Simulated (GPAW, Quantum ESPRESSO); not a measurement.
# O K-edge XANES of SrIrO3 (Pnma)

Do two independent programs agree on the O K edge of SrIrO3 (Pnma)? The same cell and functional are run with XSpectra and with GPAW.

Calculated with Quantum ESPRESSO 7.5; core-hole supercells, plane-wave PAW LDA, without spin-orbit coupling (first program; GPAW 26.7.0 follows as the second).

An experiment to compare with: “Low temperature ferromagnetism in perovskite SrIrO$_3$ films” (2021, arxiv:2102.02150). The structure, magnetisation, X-ray absorption and electrical transport of an epitaxial SrIrO3 film about 40 nm thick on SrTiO3(100) were measured. Magnetometry, magnetoresistance and Hall data were used to identify weak ferromagnetism at low temperature. It reports O K-edge features by XAS, total electron yield on PLD epitaxial film, about 40 nm on SrTiO3(100); the values are set beside the results at the end.

This is a report of a sequence of runs, with most program output left out.

### Step 1. Set-up

It takes space group Pnma (No. 62, orthorhombic). Conventional cell: a = 5.689 Å, b = 7.944 Å, c = 5.642 Å, α = 90.00°, β = 90.00°, γ = 90.00°. Ir has 6 O at 2.04 to 2.06 Å nearest. Nearest to Sr lie 8 O at 2.43 to 2.83 Å. Nearest to O lie 2 Ir at 2.06 Å and 3 Sr at 2.46 to 2.83 Å. Nearest to O lie 2 Ir at 2.04 Å and 2 Sr at 2.43 to 2.57 Å. Farther neighbours and most contacts between anions are not listed.

### Step 2. The field without a hole (Quantum ESPRESSO)

The ground state comes first: it tells whether the system has a gap, which decides how the excited electron is treated.

The PAW data sets are made with ld1.x, with reconstruction data.

Input file scf.in:

```
&control
   calculation='scf', prefix='x', pseudo_dir='../pp', outdir='tmp', tprnfor=.true.
/
&system
   ibrav=0, nat=20, ntyp=3, nbnd=91
   ecutwfc=50, ecutrho=360
   occupations='smearing', smearing='mv', degauss=0.015
/
&electrons
   conv_thr=2.0e-07, electron_maxstep=120
   mixing_beta=0.5
/
ATOMIC_SPECIES
Ir 1.0 Ir.lda-n-kjpaw.UPF
Sr 1.0 Sr.lda-spn-kjpaw.UPF
O 1.0 O.lda-n-kjpaw.UPF
CELL_PARAMETERS angstrom
  5.68886700 0.00000000 0.00000000
  0.00000000 7.94354600 0.00000000
  0.00000000 0.00000000 5.64167700
ATOMIC_POSITIONS crystal
Ir   0.50000000 0.00000000 0.00000000
Ir   0.00000000 0.50000000 0.50000000
Ir   0.50000000 0.50000000 0.00000000
Ir   0.00000000 0.00000000 0.50000000
Sr   0.45834600 0.75000000 0.48990100
Sr   0.95834600 0.75000000 0.01009900
Sr   0.54165400 0.25000000 0.51009900
Sr   0.04165400 0.25000000 0.98990100
O    0.28772600 0.04453000 0.71170900
O    0.78772600 0.45547000 0.78829100
O    0.71227400 0.54453000 0.28829100
O    0.21227400 0.95547000 0.21170900
O    0.71227400 0.95547000 0.28829100
O    0.21227400 0.54453000 0.21170900
O    0.28772600 0.45547000 0.71170900
O    0.78772600 0.04453000 0.78829100
O    0.51560800 0.75000000 0.91727200
O    0.01560800 0.75000000 0.58272800
O    0.48439200 0.25000000 0.08272800
O    0.98439200 0.25000000 0.41727200
K_POINTS automatic
5 4 5 0 0 0
```

Started as:

```console
OMP_NUM_THREADS=1 mpirun --oversubscribe --bind-to none -np 4 pw.x -nk 4 -in scf.in > scf.out
```

Wall time 5.2 min (4 MPI ranks of Arm Neoverse V1, shared host); peak memory 0.47 GiB.

The mesh shows no gap, so the system is treated as a metal and the core electron is put at the Fermi level (neutral cell).

### Step 3. Cell without a hole, the energy reference (Quantum ESPRESSO)

The photon energy needs a difference of total energies, so the cell and mesh of the coming hole run are first run without a hole.

Input file scf.in:

```
&control
   calculation='scf', prefix='x', pseudo_dir='../pp', outdir='tmp', tprnfor=.true.
/
&system
   ibrav=0, nat=20, ntyp=3, nbnd=91
   ecutwfc=50, ecutrho=360
   occupations='smearing', smearing='mv', degauss=0.015
/
&electrons
   conv_thr=2.0e-07, electron_maxstep=120
   mixing_beta=0.5
/
ATOMIC_SPECIES
Ir 1.0 Ir.lda-n-kjpaw.UPF
Sr 1.0 Sr.lda-spn-kjpaw.UPF
O 1.0 O.lda-n-kjpaw.UPF
CELL_PARAMETERS angstrom
  0.00000000 0.00000000 5.64167700
  5.68886700 0.00000000 0.00000000
  0.00000000 7.94354600 0.00000000
ATOMIC_POSITIONS crystal
Ir   0.00000000 0.50000000 0.00000000
Ir   0.50000000 0.00000000 0.50000000
Ir   0.00000000 0.50000000 0.50000000
Ir   0.50000000 0.00000000 0.00000000
Sr   0.48990100 0.45834600 0.75000000
Sr   0.01009900 0.95834600 0.75000000
Sr   0.51009900 0.54165400 0.25000000
Sr   0.98990100 0.04165400 0.25000000
O    0.71170900 0.28772600 0.04453000
O    0.78829100 0.78772600 0.45547000
O    0.28829100 0.71227400 0.54453000
O    0.21170900 0.21227400 0.95547000
O    0.28829100 0.71227400 0.95547000
O    0.21170900 0.21227400 0.54453000
O    0.71170900 0.28772600 0.45547000
O    0.78829100 0.78772600 0.04453000
O    0.91727200 0.51560800 0.75000000
O    0.58272800 0.01560800 0.75000000
O    0.08272800 0.48439200 0.25000000
O    0.41727200 0.98439200 0.25000000
K_POINTS automatic
5 5 3 0 0 0
```

The job ended after 4.6 min (4 MPI ranks; peak memory 0.44 GiB).

Reference energy: -2309516.810 eV with the cores included.

### Step 4. The atom with a core hole (Quantum ESPRESSO)

The final state has one core electron fewer, so a PAW data set is made for an atom with that hole.

Input file O.lda-n-kjpaw-1sch.ld1.in:

```
&input
   title='O', zed=8., rel=1, iswitch=3, dft='PZ',
   config='1s1 2s2 2p5'
/
&inputp
   file_pseudopw='O.lda-n-kjpaw-1sch.UPF', author='',
   lpaw=.true.,
   pseudotype=3,
   lloc=-1,
   rcloc=1.1,
   which_augfun='PSQ',
   rmatch_augfun_nc=.true.,
   nlcc=.true.,
   new_core_ps=.true.,
   rcore=0.7,
   tm=.true.,
   zval=7,
   lgipaw_reconstruction=.true., use_paw_as_gipaw=.true.
/
4
2S  1  0  2.00  0.00  1.00  1.30  0.0
2S  1  0  0.00  1.00  1.00  1.30  0.0
2P  2  1  5.00  0.00  0.90  1.35  0.0
2P  2  1  0.00  0.05  0.90  1.35  0.0
```

Started as:

```console
ld1.x < O.lda-n-kjpaw-1sch.ld1.in > O.lda-n-kjpaw-1sch.ld1.out
```

Elapsed: 0.64 s, on 1 MPI rank; peak memory 0.12 GiB.

Removing the core electron and adding it to the valence shell costs the free atom 530.6 eV.

### Step 5. Cell with XCH, O atom 9 (Quantum ESPRESSO)

The holes are 5.6 Å apart. The excited electron is kept in the cell, where it fills the lowest empty states and screens the hole.

The absorber has 2 Ir at 2.06 Å (bent, 154°, site symmetry 1).

Edit scf.in of step 3 so:

```diff
@@ -4,3 +4,3 @@
 &system
-   ibrav=0, nat=20, ntyp=3, nbnd=91
+   ibrav=0, nat=20, ntyp=4, nbnd=92
    ecutwfc=50, ecutrho=360
@@ -15,2 +15,3 @@
 Sr 1.0 Sr.lda-spn-kjpaw.UPF
+O0 1.0 O.lda-n-kjpaw-1sch.UPF
 O 1.0 O.lda-n-kjpaw.UPF
@@ -29,3 +30,3 @@
 Sr   0.98990100 0.04165400 0.25000000
-O    0.71170900 0.28772600 0.04453000
+O0   0.71170900 0.28772600 0.04453000
 O    0.78829100 0.78772600 0.45547000
```

Started as:

```console
OMP_NUM_THREADS=1 mpirun --oversubscribe --bind-to none -np 4 pw.x -nk 4 -in scf.in > scf.out
```

The job ended after 9.5 min (4 MPI ranks; peak memory 0.5 GiB).

Energy with the hole: -2308983.561 eV, cores included.

### Step 6. Spectrum with XCH, O atom 9 (Quantum ESPRESSO)

The Lanczos recursion gives the spectrum without computing empty bands; each polarisation needs a run of its own on the full k mesh. xe0 is set between filled and empty states, and states below it are cut, here at the Fermi level, which holds the excited electron. The file of filecore holds the core orbital, taken from the hole-free data set.

Input file xspectra.in:

```
&input_xspectra
   calculation='xanes_dipole', edge='K'
   prefix='x', outdir='tmp', xiabs=3, xe0=10.599
   xonly_plot=.false., x_save_file='xanes.sav'
   xniter=3000, xcheck_conv=20, xerror=0.005
   xcoordcrys=.false., xepsilon(1)=1, xepsilon(2)=0, xepsilon(3)=0
/
&plot
   xnepoint=413, xemin=-10, xemax=45, terminator=.true., cut_occ_states=.true.
   xgamma=0.4
/
&pseudos
   filecore='../O.wfc'
/
&cut_occ
   cut_desmooth=0.1, cut_stepl=0.05, cut_stepu=0.05, cut_ierror=1e-5
/
5 5 4 0 0 0
```

xspectra_1.in, as its differences from xspectra.in of step 6:

```diff
@@ -5,3 +5,3 @@
    xniter=3000, xcheck_conv=20, xerror=0.005
-   xcoordcrys=.false., xepsilon(1)=1, xepsilon(2)=0, xepsilon(3)=0
+   xcoordcrys=.false., xepsilon(1)=0, xepsilon(2)=1, xepsilon(3)=0
 /
```

xspectra_2.in, as its differences from xspectra_1.in of step 6:

```diff
@@ -5,3 +5,3 @@
    xniter=3000, xcheck_conv=20, xerror=0.005
-   xcoordcrys=.false., xepsilon(1)=0, xepsilon(2)=1, xepsilon(3)=0
+   xcoordcrys=.false., xepsilon(1)=0, xepsilon(2)=0, xepsilon(3)=1
 /
```

Started as:

```console
OMP_NUM_THREADS=1 mpirun --oversubscribe --bind-to none -np 4 xspectra.x -nk 4 -in xspectra.in > xspectra.out
```

Elapsed: 9.6 min, on 4 MPI ranks; peak memory 0.25 GiB; 38 min of CPU time.

The O K spectrum, O atom 9, excited-electron core hole (neutral cell) (energy from the energy zero of the input (xe0, at the border of filled and empty states); intensity scaled to a mean of 1 over the first 20 eV; the points at xe0, where the cut of filled states can leave a spike, are interpolated; polarised curves are means over the symmetry-equivalent atoms):

| E (eV) | isotropic | ε ∥ x | ε ∥ y | ε ∥ z |
| --- | --- | --- | --- | --- |
| -2.0 | 0.06 | 0.07 | 0.04 | 0.07 |
| -1.5 | 0.08 | 0.10 | 0.05 | 0.09 |
| -1.0 | 0.11 | 0.13 | 0.07 | 0.13 |
| -0.5 | 0.17 | 0.21 | 0.11 | 0.20 |
| 0.0 | 0.39 | 0.45 | 0.28 | 0.44 |
| 0.5 | 0.77 | 0.88 | 0.55 | 0.87 |
| 1.0 | 1.20 | 1.57 | 0.51 | 1.53 |
| 1.5 | 1.08 | 1.51 | 0.28 | 1.45 |
| 2.0 | 0.86 | 1.20 | 0.21 | 1.16 |
| 2.5 | 1.01 | 1.42 | 0.20 | 1.40 |
| 3.0 | 1.12 | 1.59 | 0.20 | 1.57 |
| 3.5 | 1.20 | 1.69 | 0.21 | 1.69 |
| 4.0 | 1.10 | 1.52 | 0.25 | 1.53 |
| 4.5 | 0.91 | 1.15 | 0.37 | 1.20 |
| 5.0 | 1.02 | 1.08 | 0.71 | 1.27 |
| 5.5 | 1.49 | 1.44 | 1.20 | 1.82 |
| 6.0 | 1.76 | 1.75 | 1.70 | 1.83 |
| 6.5 | 1.72 | 1.61 | 1.89 | 1.68 |
| 7.0 | 1.54 | 1.39 | 1.79 | 1.45 |
| 7.5 | 1.53 | 1.37 | 1.91 | 1.32 |
| 8.0 | 1.46 | 1.32 | 1.86 | 1.21 |
| 8.5 | 1.23 | 1.25 | 1.36 | 1.07 |
| 9.0 | 1.31 | 1.54 | 1.15 | 1.22 |
| 9.5 | 1.56 | 1.73 | 1.20 | 1.74 |
| 10.0 | 1.28 | 1.34 | 0.94 | 1.55 |
| 10.5 | 1.05 | 1.17 | 0.74 | 1.23 |
| 11.0 | 1.00 | 1.12 | 0.81 | 1.08 |
| 11.5 | 1.06 | 1.18 | 0.94 | 1.07 |
| 12.0 | 1.09 | 1.23 | 0.98 | 1.04 |
| 12.5 | 1.08 | 1.21 | 1.02 | 1.01 |
| 13.0 | 1.14 | 1.20 | 1.08 | 1.14 |
| 13.5 | 1.06 | 1.05 | 1.06 | 1.06 |
| 14.0 | 0.86 | 0.81 | 0.89 | 0.88 |
| 14.5 | 0.76 | 0.74 | 0.81 | 0.72 |
| 15.0 | 0.64 | 0.62 | 0.70 | 0.59 |
| 15.5 | 0.55 | 0.57 | 0.58 | 0.52 |
| 16.0 | 0.58 | 0.61 | 0.60 | 0.53 |
| 16.5 | 0.56 | 0.55 | 0.63 | 0.51 |
| 17.0 | 0.55 | 0.49 | 0.65 | 0.51 |
| 17.5 | 0.56 | 0.49 | 0.64 | 0.55 |
| 18.0 | 0.50 | 0.43 | 0.54 | 0.54 |
| 18.5 | 0.47 | 0.41 | 0.50 | 0.49 |
| 19.0 | 0.46 | 0.42 | 0.50 | 0.47 |
| 19.5 | 0.48 | 0.45 | 0.52 | 0.47 |
| 20.0 | 0.52 | 0.52 | 0.57 | 0.48 |
| 20.5 | 0.61 | 0.63 | 0.68 | 0.53 |
| 21.0 | 0.71 | 0.73 | 0.81 | 0.60 |
| 21.5 | 0.79 | 0.79 | 0.92 | 0.67 |
| 22.0 | 0.85 | 0.81 | 1.03 | 0.70 |
| 22.5 | 0.84 | 0.71 | 1.13 | 0.67 |
| 23.0 | 0.81 | 0.61 | 1.17 | 0.63 |
| 23.5 | 0.77 | 0.58 | 1.11 | 0.61 |
| 24.0 | 0.77 | 0.63 | 1.03 | 0.66 |
| 24.5 | 0.78 | 0.67 | 0.98 | 0.69 |
| 25.0 | 0.73 | 0.64 | 0.86 | 0.67 |
| 25.5 | 0.67 | 0.62 | 0.74 | 0.66 |
| 26.0 | 0.67 | 0.61 | 0.72 | 0.68 |
| 26.5 | 0.71 | 0.63 | 0.74 | 0.76 |
| 27.0 | 0.75 | 0.64 | 0.76 | 0.84 |
| 27.5 | 0.77 | 0.64 | 0.78 | 0.87 |
| 28.0 | 0.81 | 0.71 | 0.79 | 0.93 |
| 28.5 | 0.82 | 0.79 | 0.76 | 0.91 |
| 29.0 | 0.85 | 0.85 | 0.74 | 0.96 |
| 29.5 | 0.90 | 0.92 | 0.78 | 1.00 |
| 30.0 | 0.91 | 0.95 | 0.79 | 0.98 |
| 30.5 | 0.94 | 1.01 | 0.79 | 1.02 |
| 31.0 | 1.00 | 1.15 | 0.79 | 1.05 |
| 31.5 | 1.01 | 1.21 | 0.78 | 1.03 |
| 32.0 | 0.99 | 1.16 | 0.83 | 0.99 |

Main maxima below 24 eV (height): 1.2 eV (1.26), 3.6 eV (1.22), 6.2 eV (1.79), 7.6 eV (1.54), 9.5 eV (1.56) and 13.1 eV (1.15). A K edge sees empty p states; the first features are O p mixed into the empty d states of the Ir neighbours, and the broad ones above probably into the cations' higher empty bands.

The total-energy difference is 533.25 eV. One term is added: -8.83 eV, since the hole is spin-paired here and a spin-polarised one costs that much less in the free atom (computed apart). The photon energy is then 524.42 eV. The functional leaves an error in such absolute values: in the free atom LDA prices this hole 4.1 eV below PBE (computed apart), and PBE is itself good to a few eV.

### Step 7. Another broadening

The final state's lifetime shortens with energy, so measured features broaden above the edge; the saved Lanczos coefficients are redrawn with a width that grows.

Input file xspectra_plot.in:

```
&input_xspectra
   calculation='xanes_dipole', edge='K'
   prefix='x', outdir='tmp', xiabs=3, xe0=10.599
   xonly_plot=.true., x_save_file='xanes.sav'
   xniter=3000, xcheck_conv=20, xerror=0.005
   xcoordcrys=.false., xepsilon(1)=1, xepsilon(2)=0, xepsilon(3)=0
/
&plot
   xnepoint=413, xemin=-10, xemax=45, terminator=.true., cut_occ_states=.true.
   gamma_mode='variable', gamma_energy(1)=4, gamma_energy(2)=25, gamma_value(1)=0.3, gamma_value(2)=2.5
/
&pseudos
   filecore='../O.wfc'
/
&cut_occ
   cut_desmooth=0.1, cut_stepl=0.05, cut_stepu=0.05, cut_ierror=1e-5
/
5 5 4 0 0 0
```

Started as:

```console
OMP_NUM_THREADS=1 xspectra.x -in xspectra_plot.in > xspectra_plot.out
```

Elapsed: 4.9 s, on 1 MPI rank; peak memory 0.05 GiB.

With a Lorentzian half width 0.3 eV up to 4 eV, rising linearly to 2.5 eV at 25 eV, the maxima are 1.2 eV (1.41), 2.8 eV (1.17), 3.6 eV (1.29), 6.2 eV (1.68) and 9.4 eV (1.31).

### Step 8. Ground state of the crystal (GPAW)

The second program starts from its own ground state, on the same cell and functional.

Input file scf.py:

```python
import numpy as np
from ase import Atoms
from ase.parallel import parprint, paropen
from gpaw import GPAW, PW, FermiDirac, Mixer, MixerDif, setup_paths
from gpaw.test import gen
setup_paths.insert(0, '.')
gen('O', name='nch1s', xcname='LDA', corehole=(1, 0, 0), write_xml=True)
from gpaw.mpi import world
world.barrier()

atoms = Atoms('Ir4Sr4O12',
    cell=[[5.688867, 0, 0],
     [0, 7.943546, 0],
     [0, 0, 5.641677]],
    scaled_positions=[[0.5, 0, 0],
     [0, 0.5, 0.5],
     [0.5, 0.5, 0],
     [0, 0, 0.5],
     [0.458346, 0.75, 0.489901],
     [0.958346, 0.75, 0.010099],
     [0.541654, 0.25, 0.510099],
     [0.041654, 0.25, 0.989901],
     [0.287726, 0.04453, 0.711709],
     [0.787726, 0.45547, 0.788291],
     [0.712274, 0.54453, 0.288291],
     [0.212274, 0.95547, 0.211709],
     [0.712274, 0.95547, 0.288291],
     [0.212274, 0.54453, 0.211709],
     [0.287726, 0.45547, 0.711709],
     [0.787726, 0.04453, 0.788291],
     [0.515608, 0.75, 0.917272],
     [0.015608, 0.75, 0.582728],
     [0.484392, 0.25, 0.082728],
     [0.984392, 0.25, 0.417272]],
    pbc=True)
atoms.calc = calc = GPAW(legacy_gpaw=True, mode=PW(500, force_complex_dtype=True), xc='LDA', setups={8: 'nch1s'},
    kpts={'size': (5, 3, 5), 'gamma': True}, occupations=FermiDirac(0.05),
    charge=0, mixer=Mixer(0.1, 5, 50), maxiter=150,
    convergence={'density': 0.0001, 'eigenstates': 1e-6}, txt='scf.txt')
energy = atoms.get_potential_energy() + calc.get_reference_energy()
ef = calc.get_fermi_level()
out = dict(energy=energy, fermi=ef, forces=atoms.get_forces().tolist())
parprint(f'all-electron energy {energy:.4f} eV, Fermi level {ef:.4f} eV')
ev = np.array([[calc.get_eigenvalues(k, s) for k in range(len(calc.get_ibz_k_points()))] for s in range(calc.get_number_of_spins())])
out['homo'], out['lumo'], out['counts'] = ev[ev < ef].max(), ev[ev > ef].min(), sorted(set((ev < ef).sum((0, 2)).tolist()))
out['filled'] = (ev[:, 0] < ef).sum(1).tolist()
import json
with paropen('out.json', 'w') as f:
    json.dump(out, f)
```

Started as:

```console
OMP_NUM_THREADS=1 mpirun -n 4 gpaw python scf.py
```

Hardware: 4 MPI ranks.

The mesh shows no gap, so the system is treated as a metal and the core electron is put at the Fermi level (neutral cell).

### Step 9. Cell without a hole, the energy reference (GPAW)

Total energies of two programs can't be mixed, so the cell and mesh of GPAW's hole run get a reference energy of their own.

Input file scf.py:

```python
import numpy as np
from ase import Atoms
from ase.parallel import parprint, paropen
from gpaw import GPAW, PW, FermiDirac, Mixer, MixerDif, setup_paths
from gpaw.test import gen
setup_paths.insert(0, '.')
gen('O', name='nch1s', xcname='LDA', corehole=(1, 0, 0), write_xml=True)
from gpaw.mpi import world
world.barrier()

atoms = Atoms('Ir4Sr4O12',
    cell=[[0, 0, 5.641677],
     [5.688867, 0, 0],
     [0, 7.943546, 0]],
    scaled_positions=[[0, 0.5, 0],
     [0.5, 0, 0.5],
     [0, 0.5, 0.5],
     [0.5, 0, 0],
     [0.489901, 0.458346, 0.75],
     [0.010099, 0.958346, 0.75],
     [0.510099, 0.541654, 0.25],
     [0.989901, 0.041654, 0.25],
     [0.711709, 0.287726, 0.04453],
     [0.788291, 0.787726, 0.45547],
     [0.288291, 0.712274, 0.54453],
     [0.211709, 0.212274, 0.95547],
     [0.288291, 0.712274, 0.95547],
     [0.211709, 0.212274, 0.54453],
     [0.711709, 0.287726, 0.45547],
     [0.788291, 0.787726, 0.04453],
     [0.917272, 0.515608, 0.75],
     [0.582728, 0.015608, 0.75],
     [0.082728, 0.484392, 0.25],
     [0.417272, 0.984392, 0.25]],
    pbc=True)
atoms.calc = calc = GPAW(legacy_gpaw=True, mode=PW(500, force_complex_dtype=True), xc='LDA', setups={8: 'nch1s'},
    kpts={'size': (4, 4, 3), 'gamma': True}, occupations=FermiDirac(0.1),
    charge=0, mixer=Mixer(0.1, 5, 50), maxiter=150,
    convergence={'density': 0.0001, 'eigenstates': 1e-6}, txt='scf.txt')
energy = atoms.get_potential_energy() + calc.get_reference_energy()
ef = calc.get_fermi_level()
out = dict(energy=energy, fermi=ef, forces=atoms.get_forces().tolist())
parprint(f'all-electron energy {energy:.4f} eV, Fermi level {ef:.4f} eV')
ev = np.array([[calc.get_eigenvalues(k, s) for k in range(len(calc.get_ibz_k_points()))] for s in range(calc.get_number_of_spins())])
out['homo'], out['lumo'], out['counts'] = ev[ev < ef].max(), ev[ev > ef].min(), sorted(set((ev < ef).sum((0, 2)).tolist()))
out['filled'] = (ev[:, 0] < ef).sum(1).tolist()
import json
with paropen('out.json', 'w') as f:
    json.dump(out, f)
```

Hardware: 4 MPI ranks.

Reference energy: -2306922.421 eV with the cores included.

[end of part 1 of 2]

[Logs are printed without paths, hosts, clocks, repeated set-up lines and the standing remarks that a program may print on its own settings, such as how far it seeks lower states.]

[Hosts, paths, dates, database ids (printed as entryN), source tags and the programs' standing remarks are cut or masked in the printed files.]

[Lists of maxima count a maximum above −3 eV only where it reaches 4 % of the highest in the window and stands out from its surroundings by 2 % of it (1.5 % where it reaches 55 %); shoulders and weaker maxima are passed over, and of the rest the first, up to two pre-edge ones and the few strongest are named.]
